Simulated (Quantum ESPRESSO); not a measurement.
## Magnetic state of CrN from several starts

Does CrN prefer parallel or opposed moments, or none?

Program: Quantum ESPRESSO 7.5. Level of theory: PBE with U = 3.5 eV on Cr d (ortho-atomic projectors); plane waves with PseudoDojo 0.5 SR PBE standard potentials, no spin-orbit coupling. Results are calculated unless marked as measured.

## (1) The starting structure

It takes space group F-43m (No. 216, cubic). Conventional cell: a = 4.400 Å, b = 4.400 Å, c = 4.400 Å, α = 90.00°, β = 90.00°, γ = 90.00°. Cr has 4 N at 1.91 Å nearest. Nearest to N lie 4 Cr at 1.91 Å. Farther neighbours and most contacts between anions are not listed.

Coordinates:

```
CELL_PARAMETERS angstrom
0.00000 2.19986 2.19986
2.19986 0.00000 2.19986
2.19986 2.19986 0.00000
ATOMIC_POSITIONS crystal
Cr 0.25000 0.25000 0.25000
N 0.00000 0.00000 0.00000
```

The cell comes from Materials Project 2023-11-01, a database of computed structures, and need not be the stable phase.

## (2) Run 1 (ferro +)

The signs are those of the starting moments on the seeded atoms, the atoms that are given a moment.

ASE passes magmoms on as starting_magnetization. pw.x reads values of 1 or more as Bohr magnetons; where all are smaller, it reads them as fractions of the valence charge.

The input, pw.py:

```python
from ase import Atoms
from ase.calculators.espresso import Espresso, EspressoProfile

atoms = Atoms(['Cr', 'N'],
    cell=[[0.0, 2.19985822, 2.19985822],
         [2.19985822, 0.0, 2.19985822],
         [2.19985822, 2.19985822, 0.0]],
    scaled_positions=[[0.25, 0.25, 0.25],
         [0.0, 0.0, 0.0]],
    pbc=True,
    magmoms=[3.0, 0.0])
input_data = {
    'control': {'calculation': 'scf', 'prefix': 'pwscf', 'outdir': './tmp', 'disk_io': 'nowf'},
    'system': {'ecutwfc': 94.0, 'nbnd': 17, 'occupations': 'smearing', 'smearing': 'fd', 'degauss': 0.00367493, 'nspin': 2},
    'electrons': {'conv_thr': 2e-07, 'electron_maxstep': 150, 'mixing_beta': 0.3},
}
atoms.calc = Espresso(
    profile=EspressoProfile(command='mpirun -n 2 pw.x -nk 2', pseudo_dir='pseudo'),
    pseudopotentials={'Cr': 'Cr.upf', 'N': 'N.upf'},
    input_data=input_data,
    kpts=(8, 8, 8),
    koffset=(0, 0, 0),
    additional_cards=['HUBBARD {ortho-atomic}', 'U Cr-3d 3.5000'])
energy = atoms.get_potential_energy(force_consistent=True)
print(f'free energy: {energy:.6f} eV')
print('site moments (muB):', atoms.get_magnetic_moments().round(3))
```

The input, espresso.pwi:

```
&CONTROL
   calculation      = 'scf'
   outdir           = './tmp'
   prefix           = 'pwscf'
   disk_io          = 'nowf'
   pseudo_dir       = 'pseudo'
/
&SYSTEM
   nbnd             = 17
   ecutwfc          = 94.0
   occupations      = 'smearing'
   degauss          = 0.00367493
   smearing         = 'fd'
   nspin            = 2
   starting_magnetization(1) = 3.0
   starting_magnetization(2) = 0.0
   ntyp             = 2
   nat              = 2
   ibrav            = 0
/
&ELECTRONS
   electron_maxstep = 150
   conv_thr         = 2e-07
   mixing_beta      = 0.3
/
&IONS
/
&CELL
/
&FCP
/
&RISM
/
ATOMIC_SPECIES
Cr  51.9961 Cr.upf
N  14.007 N.upf

K_POINTS automatic
8 8 8  0 0 0

CELL_PARAMETERS angstrom
0.00000000000000 2.19985822000000 2.19985822000000
2.19985822000000 0.00000000000000 2.19985822000000
2.19985822000000 2.19985822000000 0.00000000000000

ATOMIC_POSITIONS angstrom
Cr  1.0999291100 1.0999291100 1.0999291100  
N  0.0000000000 0.0000000000 0.0000000000  

HUBBARD {ortho-atomic}
U Cr-3d 3.5000
```

On the command line:

```
OMP_NUM_THREADS=1 python3 pw.py > pw.log
```

The log of the run:

```text
AssertionError: ((2, 0), 29)
(pw.x finished, but the reader of ASE stopped at the Hubbard occupations in its output; the numbers below come from pw.x itself.)

--- espresso.pwo ---
Program PWSCF v.7.5 starts

Warning: card &CELL ignored
Warning: card &FCP ignored
Warning: card &RISM ignored

     Message from routine setup:
     using ibrav=0 with symmetry is DISCOURAGED, use correct ibrav instead

     K-points division:     npool     =       2
     Subspace diagonalization in iterative solution of the eigenvalue problem:

     G-vector sticks info
     --------------------
     sticks:   dense  smooth     PW     G-vecs:    dense   smooth      PW
     Sum         889     889    265                17573    17573    2891

     Using Slab Decomposition

     bravais-lattice index     =            0
     lattice parameter (alat)  =       5.8791  a.u.
     unit-cell volume          =     143.6847 (a.u.)^3
     number of atoms/cell      =            2
     number of atomic types    =            2
     number of electrons       =        19.00
     number of Kohn-Sham states=           17
     kinetic-energy cutoff     =      94.0000  Ry
     charge density cutoff     =     376.0000  Ry
     scf convergence threshold =      2.0E-07
     mixing beta               =       0.3000
     number of iterations used =            8  plain     mixing
     Exchange-correlation= PBE
                           (   1   4   3   4   0   0   0)
     Hubbard projectors: ortho-atomic
     Hubbard parameters of DFT+U (Dudarev formulation) in eV:
     U(Cr-3d) =  3.5000

     Internal variables: lda_plus_u =T, lda_plus_u_kind = 0

     Internal variables: orbital_resolved =F, hub_pot_fix =F, apply_U = F

     celldm(1)=   5.879069  celldm(2)=   0.000000  celldm(3)=   0.000000
     celldm(4)=   0.000000  celldm(5)=   0.000000  celldm(6)=   0.000000

     crystal axes: (cart. coord. in units of alat)
               a(1) = (   0.000000   0.707107   0.707107 )
               a(2) = (   0.707107   0.000000   0.707107 )
               a(3) = (   0.707107   0.707107   0.000000 )

     reciprocal axes: (cart. coord. in units 2 pi/alat)
               b(1) = ( -0.707107  0.707107  0.707107 )
               b(2) = (  0.707107 -0.707107  0.707107 )
               b(3) = (  0.707107  0.707107 -0.707107 )

     PseudoPot. # 1 for Cr read from file:
     Cr.upf
     Pseudo is Norm-conserving + core correction, Zval = 14.0
     Generated using ONCVPSP code by D. R. Hamann
     Using radial grid of 1638 points,  6 beta functions with:
                l(1) =   0
                l(2) =   0
                l(3) =   1
                l(4) =   1
                l(5) =   2
                l(6) =   2

     PseudoPot. # 2 for N  read from file:
     N.upf
     Pseudo is Norm-conserving + core correction, Zval =  5.0
     Generated using ONCVPSP code by D. R. Hamann
     Using radial grid of 1058 points,  4 beta functions with:
                l(1) =   0
                l(2) =   0
                l(3) =   1
                l(4) =   1

     atomic species   valence    mass     pseudopotential
     Cr               14.00    51.99610     Cr( 1.00)
     N                 5.00    14.00700     N ( 1.00)

     Starting magnetic structure
     atomic species   magnetization
     Cr              0.214
     N               0.000

     24 Sym. Ops. (no inversion) found

   Cartesian axes

     site n.     atom                  positions (alat units)
         1        Cr     tau(   1) = (   0.3535534   0.3535534   0.3535534  )
         2        N      tau(   2) = (   0.0000000   0.0000000   0.0000000  )

     number of k points=    29  Fermi-Dirac smearing, width (Ry)=  0.0037
                       cart. coord. in units 2pi/alat
        k(    1) = (   0.0000000   0.0000000   0.0000000), wk =   0.0019531
        k(    2) = (   0.0883883   0.0883883  -0.0883883), wk =   0.0156250
        k(    3) = (   0.1767767   0.1767767  -0.1767767), wk =   0.0156250
        k(    4) = (   0.2651650   0.2651650  -0.2651650), wk =   0.0156250
        k(    5) = (  -0.3535534  -0.3535534   0.3535534), wk =   0.0078125
        [... 24 further k-points ...]

     Dense  grid:    17573 G-vectors     FFT dimensions: (  40,  40,  40)

     Generating pointlists ...
     new r_m :   0.2526 (alat units)  1.4851 (a.u.) for type    1
     new r_m :   0.2526 (alat units)  1.4851 (a.u.) for type    2

     Initial potential from superposition of free atoms

     starting charge      18.9986, renormalised to      19.0000

     STARTING HUBBARD OCCUPATIONS:

     =================== HUBBARD OCCUPATIONS ===================
     ------------------------ ATOM    1 ------------------------
     Tr[ns(  1)] (up, down, total) =   5.00000  0.00000  5.00000
     Atomic magnetic moment for atom   1 =   5.00000
     [... lines left out ...]
     Number of occupied Hubbard levels =    5.0000

     Atomic wfc used for Hubbard projectors are orthogonalized

     Starting wfcs are   14 randomized atomic wfcs +    3 random wfcs

     Self-consistent Calculation

     iteration #  1     ecut=    94.00 Ry     beta= 0.30
     Davidson diagonalization with overlap
     ethr =  1.00E-02,  avg # of iterations =  4.7

     =================== HUBBARD OCCUPATIONS ===================
     ------------------------ ATOM    1 ------------------------
     Tr[ns(  1)] (up, down, total) =   3.45117  0.38527  3.83644
     Atomic magnetic moment for atom   1 =   3.06590
     [... lines left out ...]
     Number of occupied Hubbard levels =    3.8364

     total energy              =    -198.32760887 Ry
     estimated scf accuracy    <       1.39734842 Ry

     total magnetization       =     3.00 Bohr mag/cell
     absolute magnetization    =     3.20 Bohr mag/cell

     iteration #  2     ecut=    94.00 Ry     beta= 0.30
     Davidson diagonalization with overlap
     ethr =  7.35E-03,  avg # of iterations =  1.2

     total energy              =    -198.59516308 Ry
     estimated scf accuracy    <       0.07175758 Ry

     total magnetization       =     2.96 Bohr mag/cell
     absolute magnetization    =     3.45 Bohr mag/cell

     iteration #  3     ecut=    94.00 Ry     beta= 0.30
     Davidson diagonalization with overlap
     ethr =  3.78E-04,  avg # of iterations =  1.2

     total energy              =    -198.61219506 Ry
     estimated scf accuracy    <       0.01780430 Ry

     total magnetization       =     2.96 Bohr mag/cell
     absolute magnetization    =     3.43 Bohr mag/cell

     [... further iterations left out ...]

     iteration #  8     ecut=    94.00 Ry     beta= 0.30
     Davidson diagonalization with overlap
     ethr =  1.30E-06,  avg # of iterations =  2.0

     total energy              =    -198.61629811 Ry
     estimated scf accuracy    <       0.00002210 Ry

     total magnetization       =     3.00 Bohr mag/cell
     absolute magnetization    =     3.71 Bohr mag/cell

     iteration #  9     ecut=    94.00 Ry     beta= 0.30
     Davidson diagonalization with overlap
     ethr =  1.16E-07,  avg # of iterations =  1.7

     total energy              =    -198.61630139 Ry
     estimated scf accuracy    <       0.00000920 Ry

     total magnetization       =     3.00 Bohr mag/cell
     absolute magnetization    =     3.71 Bohr mag/cell

     iteration # 10     ecut=    94.00 Ry     beta= 0.30
     Davidson diagonalization with overlap
     ethr =  4.84E-08,  avg # of iterations =  2.0

     total energy              =    -198.61630812 Ry
     estimated scf accuracy    <       0.00000069 Ry

     total magnetization       =     3.00 Bohr mag/cell
     absolute magnetization    =     3.72 Bohr mag/cell

     iteration # 11     ecut=    94.00 Ry     beta= 0.30
     Davidson diagonalization with overlap
     ethr =  3.62E-09,  avg # of iterations =  1.1

     Magnetic moment per site  (integrated on atomic sphere of radius R)
     atom   1 (R=0.253)  charge= 10.7797  magn=  2.5294
     atom   2 (R=0.253)  charge=  4.1761  magn= -0.3349

     End of self-consistent calculation

     =================== HUBBARD OCCUPATIONS ===================
     ------------------------ ATOM    1 ------------------------
     Tr[ns(  1)] (up, down, total) =   3.97397  0.66372  4.63769
     Atomic magnetic moment for atom   1 =   3.31025
     [... lines left out ...]
     Number of occupied Hubbard levels =    4.6377

     [... lines left out ...]
     the Fermi energy is    14.4158 ev

!    total energy              =    -198.61630820 Ry
     estimated scf accuracy    <       0.00000008 Ry
     smearing contrib. (-TS)   =      -0.00038035 Ry
     internal energy E=F+TS    =    -198.61592785 Ry

     The total energy is F=E-TS. E is the sum of the following terms:
     one-electron contribution =     -80.66172331 Ry
     hartree contribution      =      49.98887145 Ry
     xc contribution           =     -32.73999344 Ry
     ewald contribution        =    -135.37292271 Ry
     Hubbard energy            =       0.16984016 Ry

     total magnetization       =     3.00 Bohr mag/cell
     absolute magnetization    =     3.72 Bohr mag/cell

     convergence has been achieved in  11 iterations

=------------------------------------------------------------------------------=
   JOB DONE.
=------------------------------------------------------------------------------=
```

The job ended after 18 s (2 MPI ranks of Arm Neoverse V2, shared host; peak memory 0.27 GiB; 36 s of CPU time).

Spin moment in the atom's sphere by atom:

```csv
atom,spin moment in the atom's sphere (μB)
Cr1,2.53
N2,-0.33
```

Read from the output:

```yaml
smearing_term_ts: 0.005175 eV
magnetization: 2.999 μB
absolute_magnetization: 3.717 μB
final_state: ferromagnetic
```

[end of part 1 of 2]

[Logs and program files are shortened in this print: banners, set-up blocks, solver, clock and traceback lines can be left out without a mark of their own.]

[Logs are printed without paths, hosts, clocks, repeated set-up lines and the standing remarks that a program may print on its own settings, such as how far it seeks lower states.]

[Hosts, paths, dates, database ids (printed as entryN), source tags and the programs' standing remarks are cut or masked in the printed files.]

[Where a cell is said to come from a database of computed structures, the database is the Materials Project.]
